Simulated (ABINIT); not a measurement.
## MgO (Fm-3m): a self-consistent loop beyond G0W0, cycle by cycle

How far does self-consistency move the gap of MgO (Fm-3m)?

Program: ABINIT 10.8.3. Level of theory: LDA and many-body steps on it, plane waves. Results are calculated unless marked as measured.

**The experiments to reproduce.**

- Gap 7.83 eV: literature experimental gap; bulk crystal (quoted in “Electronic structure of alkaline earth and post-transition metal oxides”, 2009, arxiv:0908.1581).

## Step 1: The structure

It takes space group Fm-3m (No. 225, cubic). Conventional cell: a = 4.194 Å, b = 4.194 Å, c = 4.194 Å, α = 90.00°, β = 90.00°, γ = 90.00°. Nearest to Mg lie 6 O at 2.10 Å. Nearest to O lie 6 Mg at 2.10 Å. Farther neighbours and most contacts between anions are not listed.

The cell and positions are those that the Materials Project relaxed with its own functionals (PBE, PBE+U or r2SCAN), kept fixed.

## Step 2: Empty states on the mesh, 6×6×6 mesh, 85 bands

This step: ABINIT 10.8.3; DFT, LDA, plane waves, norm-conserving pseudopotentials.

The sums over transitions need many empty states on a uniform mesh; this step solves for them.

Input file run.abi:

```
acell 3*1.0 Angstrom
rprim 
  -0.000000000000 2.097001392700 2.097001392700
  2.097001392700 -0.000000000000 2.097001392700
  2.097001392700 2.097001392700 -0.000000000000
ntypat 2
znucl 12 8
natom 2
typat 1 2
xred 
  0.000000000000 0.000000000000 0.000000000000
  0.500000000000 0.500000000000 0.500000000000
pp_dirpath "pseudos"
pseudos "Mg.upf, O.upf"
ecut 38
ngkpt 6 6 6
nshiftk 1
shiftk 0 0 0
kptopt 1
chksymbreak 0
irdden 1
istwfk *1
nband 85
prtvol 0
optdriver 6
gwr_task "HDIAGO"
paral_kgb 0
occopt 1
indata_prefix "in"
outdata_prefix "out"
tmpdata_prefix "tmp"
```

The run is started by

```console
> OMP_NUM_THREADS=1 mpirun -n 4 abinit run.abi > log
```

Log:

```text
.Version 10.8.3 of ABINIT. v10.8.2 released Aug 2026.

 Symmetries : space group Fm -3 m (#225); Bravais cF (face-center cubic)
[... echo of the input left out ...]
== DATASET  1 ==================================================================
-   mpi_nproc: 4, omp_nthreads: 1 (-1 if OMP is not activated)

--- !DatasetInfo
iteration_state: {dtset: 1, }
dimensions: {natom: 2, nkpt: 16, mband: 85, nsppol: 1, nspinor: 1, nspden: 1, mpw: 1411, }
cutoff_energies: {ecut:  38.0, pawecutdg:  -1.0, }
[...]
Direct band gap semiconductor
 Fundamental gap:     4.817 (eV)
   VBM:     4.459 (eV) at k: [ 0.0000E+00,  0.0000E+00,  0.0000E+00]
   CBM:     9.275 (eV) at k: [ 0.0000E+00,  0.0000E+00,  0.0000E+00]
 Direct gap:         4.817 (eV) at k: [ 0.0000E+00,  0.0000E+00,  0.0000E+00]

== END DATASET(S) ==============================================================
================================================================================

 -outvars: echo values of variables after computation  --------
           etotal      0.0000000000E+00
            nband          85
             nkpt          16
          spgroup         225
 [... the other variables as echoed above ...]

 Calculation completed.
```

Wall time 11 s (4 MPI ranks of Arm Neoverse V1, shared host); peak memory 0.68 GiB.

Numbers from this step:

```
gap                                                           : 4.817 eV
k of the valence top                                          : 0, 0, 0
k of the conduction bottom                                    : 0, 0, 0
least direct gap                                              : 4.817 eV
k points computed                                             : 16
lowest point of the top converged band, above the valence top : 126.8356 eV
```

On this mesh the gap is 4.817 eV.

The density comes from a self-consistent run that is not shown.

## Step 3: Screening, 6×6×6 mesh, 77 bands, screening to 264 eV

The RPA dielectric matrix is built and inverted for each q.

This step: RPA screening on LDA, plane waves, norm-conserving pseudopotentials.

Changes to run.abi since step 2:

```diff
@@ -20,10 +20,11 @@
 chksymbreak 0
-irdden 1
 istwfk *1
-nband 85
-prtvol 0
-optdriver 6
-gwr_task "HDIAGO"
-paral_kgb 0
 occopt 1
+irdwfk 1
+optdriver 3
+nband 77
+ecuteps 9.7
+inclvkb 2
+awtr 1
+symchi 1
 indata_prefix "in"
```

Log:

```text
.Version 10.8.3 of ABINIT. v10.8.2 released Aug 2026.

 Symmetries : space group Fm -3 m (#225); Bravais cF (face-center cubic)
[... echo of the input left out ...]
== DATASET  1 ==================================================================
-   mpi_nproc: 4, omp_nthreads: 1 (-1 if OMP is not activated)

--- !DatasetInfo
iteration_state: {dtset: 1, }
dimensions: {natom: 2, nkpt: 16, mband: 77, nsppol: 1, nspinor: 1, nspden: 1, mpw: 1411, }
cutoff_energies: {ecut:  38.0, pawecutdg:  -1.0, }
electrons: {nelect:   1.60000000E+01, charge:   0.00000000E+00, occopt:   1.00000000E+00, tsmear:   1.00000000E-02, }

 SCREENING: Calculation of the susceptibility and dielectric matrices

 Based on a program developped by R.W. Godby, V. Olevano, G. Onida, and L. Reining.
 Incorporated in ABINIT by V. Olevano, G.-M. Rignanese, and M. Torrent.
.Using double precision arithmetic ; gwpc =  8

[... cell and pseudopotentials left out ...]
--------------------------------------------------------------------------------

 ==== K-mesh for the wavefunctions ====
 Number of points in the irreducible wedge :    16
[... list of points left out ...]
 Together with 48 symmetry operations and time-reversal symmetry
 yields   216 points in the full Brillouin Zone.

 ==== Q-mesh for the screening function ====
 Number of points in the irreducible wedge :    16
[... list of points left out ...]
 Together with 48 symmetry operations and time-reversal symmetry
 yields   216 points in the full Brillouin Zone.

 setmesh: FFT mesh size selected  =    24x   24x   24
          total number of points  =        13824

 vcoul_init : cutoff-mode = AUXILIARY_FUNCTION
 q-points for optical limit:   1
     1)      0.000010    0.000020    0.000030

- screening: taking advantage of time-reversal symmetry
- Maximum band index for partially occupied states nbvw = 8
- Remaining bands to be divided among processors   nbcw = 69
- Number of bands treated by each node ~17

 Number of electrons calculated from density =   16.0000; Expected =   16.0000
 average of density, n =  0.128557
 r_s =    1.2291
 omega_plasma =   34.5863 [eV]

 calculating chi0 at frequencies [eV] :
  1    0.000000E+00    0.000000E+00
  2    0.000000E+00    3.458631E+01

--------------------------------------------------------------------------------
  q-point number  1        q = ( 0.000000, 0.000000, 0.000000) [r.l.u.]
--------------------------------------------------------------------------------
[... chi0 elements left out ...]
 For q-point:  0.000010 0.000020 0.000030
  dielectric constant =   3.0829
  dielectric constant without local fields =   3.3069

  Average fulfillment of the sum rule on Im[epsilon] for q-point    1 :     64.88  [%]
[... wings left out ...]
  q-point number  2        q = ( 0.166667, 0.000000, 0.000000) [r.l.u.]
--------------------------------------------------------------------------------
[... chi0 elements left out ...]
  Average fulfillment of the sum rule on Im[epsilon] for q-point    2 :     80.99  [%]

 [... 14 further q-points ...]
```

It took 58 s on 4 MPI ranks; peak memory 0.7 GiB.

Numbers from this step:

| Quantity | Value |
| --- | --- |
| ε∞ with local fields, on this mesh, along the program's q direction | 3.083 |
| the same without local fields | 3.307 |
| plasma frequency | 34.59 eV |
| plane waves in the screening matrix | 169 |

Local fields lower ε∞ by 7 %.

## Step 4: G0W0

The self-energy is evaluated for the states that the input lists, and the levels follow from it, in one-shot runs by the linearised quasiparticle equation.

This step: G0W0 on LDA, plane waves, norm-conserving pseudopotentials.

Changes to run.abi since step 3:

```diff
@@ -23,8 +23,19 @@
 irdwfk 1
-optdriver 3
+optdriver 4
 nband 77
+gwcalctyp 0
+ecutsigx 38
+symsigma 1
+nkptgw 3
+kptgw 
+  0.0000000000 0.0000000000 0.0000000000
+  0.5000000000 0.0000000000 0.0000000000
+  0.5000000000 0.5000000000 0.0000000000
+bdgw 
+  6 12
+  7 10
+  7 10
 ecuteps 9.7
-inclvkb 2
-awtr 1
-symchi 1
+irdscr 1
+ppmodel 1
 indata_prefix "in"
```

Log:

```text
.Version 10.8.3 of ABINIT. v10.8.2 released Aug 2026.

 Symmetries : space group Fm -3 m (#225); Bravais cF (face-center cubic)
[... echo of the input left out ...]
== DATASET  1 ==================================================================
-   mpi_nproc: 4, omp_nthreads: 1 (-1 if OMP is not activated)

--- !DatasetInfo
iteration_state: {dtset: 1, }
dimensions: {natom: 2, nkpt: 16, mband: 77, nsppol: 1, nspinor: 1, nspden: 1, mpw: 1411, }
cutoff_energies: {ecut:  38.0, pawecutdg:  -1.0, }
electrons: {nelect:   1.60000000E+01, charge:   0.00000000E+00, occopt:   1.00000000E+00, tsmear:   1.00000000E-02, }

 SIGMA: Calculation of the GW corrections

 Based on a program developped by R.W. Godby, V. Olevano, G. Onida, and L. Reining.
 Incorporated in ABINIT by V. Olevano, G.-M. Rignanese, and M. Torrent.
.Using double precision arithmetic ; gwpc =  8

[... cell and pseudopotentials left out ...]
--------------------------------------------------------------------------------

 ==== K-mesh for the wavefunctions ====
 Number of points in the irreducible wedge :    16
[... list of points left out ...]
 Together with 48 symmetry operations and time-reversal symmetry
 yields   216 points in the full Brillouin Zone.

 ==== Q-mesh for screening function ====
 Number of points in the irreducible wedge :    16
[... list of points left out ...]
 Together with 48 symmetry operations and time-reversal symmetry
 yields   216 points in the full Brillouin Zone.

 vcoul_init : cutoff-mode = AUXILIARY_FUNCTION
 q-points for optical limit:   1
     1)      0.000010    0.000020    0.000030
 setmesh: FFT mesh size selected  =    32x   32x   32
          total number of points  =        32768

 Number of electrons calculated from density =   16.0000; Expected =   16.0000
 average of density, n =  0.128557
 r_s =    1.2291
 omega_plasma =   34.5863 [eV]

 === KS Band Gaps ===
  >>>> For spin  1
   Minimum direct gap =   4.8168 [eV], located at k-point      :   0.0000  0.0000  0.0000
   Fundamental gap    =   4.8168 [eV], Top of valence bands at :   0.0000  0.0000  0.0000
                                       Bottom of conduction at :   0.0000  0.0000  0.0000
 SIGMA fundamental parameters:
 PLASMON POLE MODEL  1
 number of plane-waves for SigmaX                 1411
 number of plane-waves for SigmaC and W            169
 number of plane-waves for wavefunctions          1411
 number of bands                                    77
 number of independent spin polarizations            1
 number of spinorial components                      1
 number of k-points in IBZ                          16
 number of q-points in IBZ                          16
 number of symmetry operations                      48
 number of k-points in BZ                          216
 number of q-points in BZ                          216
 number of frequencies for dSigma/dE                 9
 frequency step for dSigma/dE [eV]                0.25
 number of omega for Sigma on real axis              0
 max omega for Sigma on real axis  [eV]           0.00
 zcut for avoiding poles [eV]                     0.10

 EPSILON^-1 parameters (SCR file):
 dimension of the eps^-1 matrix on file            169
 dimension of the eps^-1 matrix used               169
 number of plane-waves for wavefunctions          1411
 number of bands                                    77
 number of q-points in IBZ                          16
 number of frequencies                               2
 number of real frequencies                          1
 number of imag frequencies                          1

 matrix elements of self-energy operator (all in [eV])

 Perturbative Calculation

--- !SelfEnergy_ee
iteration_state: {dtset: 1, }
kpoint     : [   0.000,    0.000,    0.000, ]
spin       : 1
KS_gap     :    4.817
QP_gap     :    7.507
Delta_QP_KS:    2.690
data: !SigmaeeData |
     Band     E0 <VxcDFT>   SigX SigC(E0)      Z dSigC/dE  Sig(E)    E-E0       E
        6   4.459 -19.927 -25.546   3.871   0.806  -0.241 -21.336  -1.409   3.049
        7   4.459 -19.927 -25.546   3.871   0.806  -0.241 -21.336  -1.409   3.049
        8   4.459 -19.927 -25.546   3.871   0.806  -0.241 -21.336  -1.409   3.049
        9   9.275 -14.141  -9.150  -3.489   0.852  -0.173 -12.861   1.280  10.556
       10  20.226 -10.299  -3.755  -4.619   0.865  -0.155  -8.633   1.666  21.892
       11  20.226 -10.299  -3.755  -4.619   0.865  -0.155  -8.633   1.666  21.892
[...]
--- !SelfEnergy_ee
iteration_state: {dtset: 1, }
kpoint     : [   0.500,    0.000,    0.000, ]
spin       : 1
KS_gap     :    8.519
QP_gap     :   11.497
Delta_QP_KS:    2.978
data: !SigmaeeData |
     Band     E0 <VxcDFT>   SigX SigC(E0)      Z dSigC/dE  Sig(E)    E-E0       E
[...]
--- !SelfEnergy_ee
iteration_state: {dtset: 1, }
kpoint     : [   0.500,    0.500,    0.000, ]
spin       : 1
KS_gap     :   10.397
QP_gap     :   13.313
Delta_QP_KS:    2.916
data: !SigmaeeData |
     Band     E0 <VxcDFT>   SigX SigC(E0)      Z dSigC/dE  Sig(E)    E-E0       E
[...]
8   3.084 -18.670 -24.653   4.011   0.805  -0.242 -20.259  -1.589   1.496
        9  13.481  -9.564  -3.964  -4.078   0.872  -0.147  -8.237   1.327  14.808
       10  14.329 -12.840  -6.552  -4.288   0.865  -0.156 -11.110   1.731  16.060

== END DATASET(S) ==============================================================
================================================================================

 -outvars: echo values of variables after computation  --------
           etotal      0.0000000000E+00
            nband          77
             nkpt          16
          spgroup         225
 [... the other variables as echoed above ...]

 Calculation completed.
```

Wall time 13 s (4 MPI ranks); peak memory 0.75 GiB; 51 s of CPU time.

Numbers from this step:

| Quantity | Value |
| --- | --- |
| G0W0 gap on the points computed | 7.507 eV |
| starting gap on the mesh | 4.817 eV |
| k of the valence top | 0, 0, 0 |
| k of the conduction bottom | 0, 0, 0 |
| Z at the valence top | 0.806 |
| Z at the conduction bottom | 0.852 |
| least direct G0W0 gap on the computed points | 7.507 eV |

The gap on the mesh goes from 4.82 eV to 7.51 eV, a correction of +2.69 eV.

## Step 5: QSGW, cycle 1

This step: QSGW on LDA, plane waves, norm-conserving pseudopotentials.

Changes to run.abi since step 4:

```diff
@@ -25,14 +25,40 @@
 nband 77
-gwcalctyp 0
+gwcalctyp 28
 ecutsigx 38
-symsigma 1
-nkptgw 3
+symsigma 0
+nkptgw 16
 kptgw 
   0.0000000000 0.0000000000 0.0000000000
+  0.1666666667 0.0000000000 0.0000000000
+  0.3333333333 0.0000000000 0.0000000000
   0.5000000000 0.0000000000 0.0000000000
+  0.1666666667 0.1666666667 0.0000000000
+  0.3333333333 0.1666666667 0.0000000000
+  0.5000000000 0.1666666667 0.0000000000
+  -0.3333333333 0.1666666667 0.0000000000
+  -0.1666666667 0.1666666667 0.0000000000
+  0.3333333333 0.3333333333 0.0000000000
+  0.5000000000 0.3333333333 0.0000000000
+  -0.3333333333 0.3333333333 0.0000000000
   0.5000000000 0.5000000000 0.0000000000
+  0.5000000000 0.3333333333 0.1666666667
+  -0.3333333333 0.3333333333 0.1666666667
+  -0.3333333333 0.5000000000 0.1666666667
 bdgw 
-  6 12
-  7 10
-  7 10
+  1 15
+  1 15
+  1 15
+  1 15
+  1 15
+  1 15
+  1 15
+  1 15
+  1 15
+  1 15
+  1 15
+  1 15
+  1 15
+  1 15
+  1 15
+  1 15
 ecuteps 9.7
@@ -40,2 +66,3 @@
 ppmodel 1
+rhoqpmix 0.3
 indata_prefix "in"
```

Log:

```text
.Version 10.8.3 of ABINIT. v10.8.2 released Aug 2026.

 Symmetries : space group Fm -3 m (#225); Bravais cF (face-center cubic)
[... echo of the input left out ...]
== DATASET  1 ==================================================================
-   mpi_nproc: 4, omp_nthreads: 1 (-1 if OMP is not activated)

--- !DatasetInfo
iteration_state: {dtset: 1, }
dimensions: {natom: 2, nkpt: 16, mband: 77, nsppol: 1, nspinor: 1, nspden: 1, mpw: 1411, }
cutoff_energies: {ecut:  38.0, pawecutdg:  -1.0, }
electrons: {nelect:   1.60000000E+01, charge:   0.00000000E+00, occopt:   1.00000000E+00, tsmear:   1.00000000E-02, }

 SIGMA: Calculation of the GW corrections

 Based on a program developped by R.W. Godby, V. Olevano, G. Onida, and L. Reining.
 Incorporated in ABINIT by V. Olevano, G.-M. Rignanese, and M. Torrent.
.Using double precision arithmetic ; gwpc =  8

[... cell and pseudopotentials left out ...]
--------------------------------------------------------------------------------

 ==== K-mesh for the wavefunctions ====
 Number of points in the irreducible wedge :    16
[... list of points left out ...]
 Together with 48 symmetry operations and time-reversal symmetry
 yields   216 points in the full Brillouin Zone.

 ==== Q-mesh for screening function ====
 Number of points in the irreducible wedge :    16
[... list of points left out ...]
 Together with 48 symmetry operations and time-reversal symmetry
 yields   216 points in the full Brillouin Zone.

 vcoul_init : cutoff-mode = AUXILIARY_FUNCTION
 q-points for optical limit:   1
     1)      0.000010    0.000020    0.000030
 setmesh: FFT mesh size selected  =    32x   32x   32
          total number of points  =        32768

 Number of electrons calculated from density =   16.0000; Expected =   16.0000
[...]
QP_gap     :   15.789
Delta_QP_KS:    3.979
data: !SigmaeeData |
     Band     E_DFT   <VxcDFT>   E(N-1)  <Hhartree>   SigX  SigC[E(N-1)]    Z     dSigC/dE  Sig[E(N)]  DeltaE  E(N)_pert E(N)_diago
[...]
--- !SelfEnergy_ee
iteration_state: {dtset: 1, }
kpoint     : [  -0.333,    0.500,    0.167, ]
spin       : 1
KS_gap     :   12.183
QP_gap     :   16.024
Delta_QP_KS:    3.841
data: !SigmaeeData |
     Band     E_DFT   <VxcDFT>   E(N-1)  <Hhartree>   SigX  SigC[E(N-1)]    Z     dSigC/dE  Sig[E(N)]  DeltaE  E(N)_pert E(N)_diago
[...]
14    29.115   -11.387    29.115    40.501    -3.502    -5.663     1.000     0.000    -9.165     2.222    31.336    31.347
       15    30.879   -13.319    30.879    44.198    -5.081    -5.748     1.000     0.000   -10.829     2.490    33.369    33.380

 New Fermi energy :        2.479343E-01 Ha ,    6.746635E+00 eV
 New Exchange energy :    -1.096271E+01 Ha ,   -2.983106E+02 eV

 === QP Band Gaps ===
  >>>> For spin  1
   Minimum direct gap =   8.0681 [eV], located at k-point      :   0.0000  0.0000  0.0000
   Fundamental gap    =   8.0681 [eV], Top of valence bands at :   0.0000  0.0000  0.0000
                                       Bottom of conduction at :   0.0000  0.0000  0.0000

 writing QP data on file : out_QPS

 Convergence of QP corrections
 >>>>> For spin  1 <<<<<
.  kptgw no:  1; Maximum DeltaE = ( -16.957  -1.859) for band index:  1
.  kptgw no:  2; Maximum DeltaE = ( -16.922  -1.893) for band index:  1
.  kptgw no:  3; Maximum DeltaE = ( -16.667  -1.741) for band index:  1
[...]
.  kptgw no: 15; Maximum DeltaE = ( -16.583  -1.816) for band index:  1
.  kptgw no: 16; Maximum DeltaE = ( -16.567  -1.830) for band index:  1

== END DATASET(S) ==============================================================
================================================================================

 -outvars: echo values of variables after computation  --------
           etotal      0.0000000000E+00
            nband          77
             nkpt          16
          spgroup         225
 [... the other variables as echoed above ...]

 Calculation completed.
```

It took 9.9 min on 4 MPI ranks; peak memory 1.1 GiB; 40 min of CPU time.

Numbers from this step:

| Item | Value |
| --- | --- |
| quasiparticle gap on the mesh | 8.068 eV |
| gap of the density functional on the mesh | 4.817 eV |
| k of the valence top | 0, 0, 0 |
| k of the conduction bottom | 0, 0, 0 |
| Z at the valence top | 1 |
| Z at the conduction bottom | 1 |
| least direct quasiparticle gap on the computed points | 8.068 eV |

Against G0W0 in ABINIT (6×6×6 mesh, 77 bands, screening to 264 eV, Godby-Needs plasmon pole), the gap moves by +0.561 eV.

(Continued in part 2 of 4.)

[Paths, hosts, dates, memory and timing lines, banners, echoed tables and standing remarks are left out of the program output.]

[Logs are printed without paths, hosts, clocks, repeated set-up lines and the standing remarks that a program may print on its own settings, such as how far it seeks lower states.]

[Runs of the session that timed out or met a known fault of the program may be left out.]

[Hosts, paths, dates, database ids (printed as entryN), source tags and the programs' standing remarks are cut or masked in the printed files.]

[G0W0 gaps are taken among the corrected bands and points alone; a level outside them can change the order at an edge.]

[Where the unnamed code stands beside ABINIT at settings called matched, ABINIT's density can come from a denser mesh and the files from another edition; pairs whose starting gaps differed by over 0.03 eV were left out, so agreement reads better than it is.]
